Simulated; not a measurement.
An input for the program (HfS2 (P-3m1)):

```yaml
crystal:
  lattice:
    - [3.6101587524, 0.0, 0.0]
    - [-1.8050793762, 3.1264891912, 0.0]
    - [0.0, 0.0, 5.7649110018]
  atoms:
    - { symbol: Hf, position: [0.0, 0.0, 0.0] }
    - { symbol: S, position: [0.6666666667, 0.3333333333, 0.7478073411] }
    - { symbol: S, position: [0.3333333333, 0.6666666667, 0.2521926589] }
kpoints:
  mp_grid: { grid: [6, 6, 4] }
  band_path:
    path:
      - [0.0, 0.0, 0.0]
      - [0.50000002, -3.0e-08, 0.0]
      - [0.33333335, 0.33333329, 0.0]
      - [0.0, 0.0, 0.5]
      - [0.50000002, -3.0e-08, 0.5]
      - [0.33333335, 0.33333329, 0.5]
      - [0.033333335, 0.033333329, 0.0]
      - [0.0, 0.25, 0.25]
    npoints: 1
hamiltonian:
  xc: hse06
  pseudopotentials: { kind: paw, paw: { folder: soft_1 } }
scf:
  occupations: { method: fixed }
  n_extra_bands: 5
output:
  eigenvalues: true
```

```sh
dft run input.yaml --threads 3 --pin off --max-ram 92160MiB --backend cuda --events-out ev --progress --plain --runs-dir out --devices 1 --max-vram 13GiB
```

**Question.** How long will it take on 1 × NVIDIA H100 80GB HBM3 (shared by 6 runs) with 3 threads of AMD EPYC 7R13 (Zen 3), shared host, and how much memory?

It took 19 s; on shared hardware allow 9.7 s to 39 s. Peak host memory was 1.2 GiB. The sizes that set the cost: 1255 plane waves a state, 24 irreducible k points and 17 SCF cycles.

Exact exchange couples every pair of k points and filled bands, so it costs far more than a semilocal run.

[Paths, hosts, dates, memory and timing lines, banners, echoed tables and standing remarks are left out of the program output.]

[Logs are printed without paths, hosts, clocks, repeated set-up lines and the standing remarks that a program may print on its own settings, such as how far it seeks lower states.]

[Runs of the session that timed out or met a known fault of the program may be left out.]

[Cells called generated may have been cut or substituted from an entry of the Crystallography Open Database or the Materials Project.]

[Hosts, paths, dates, database ids (printed as entryN), source tags and the programs' standing remarks are cut or masked in the printed files.]
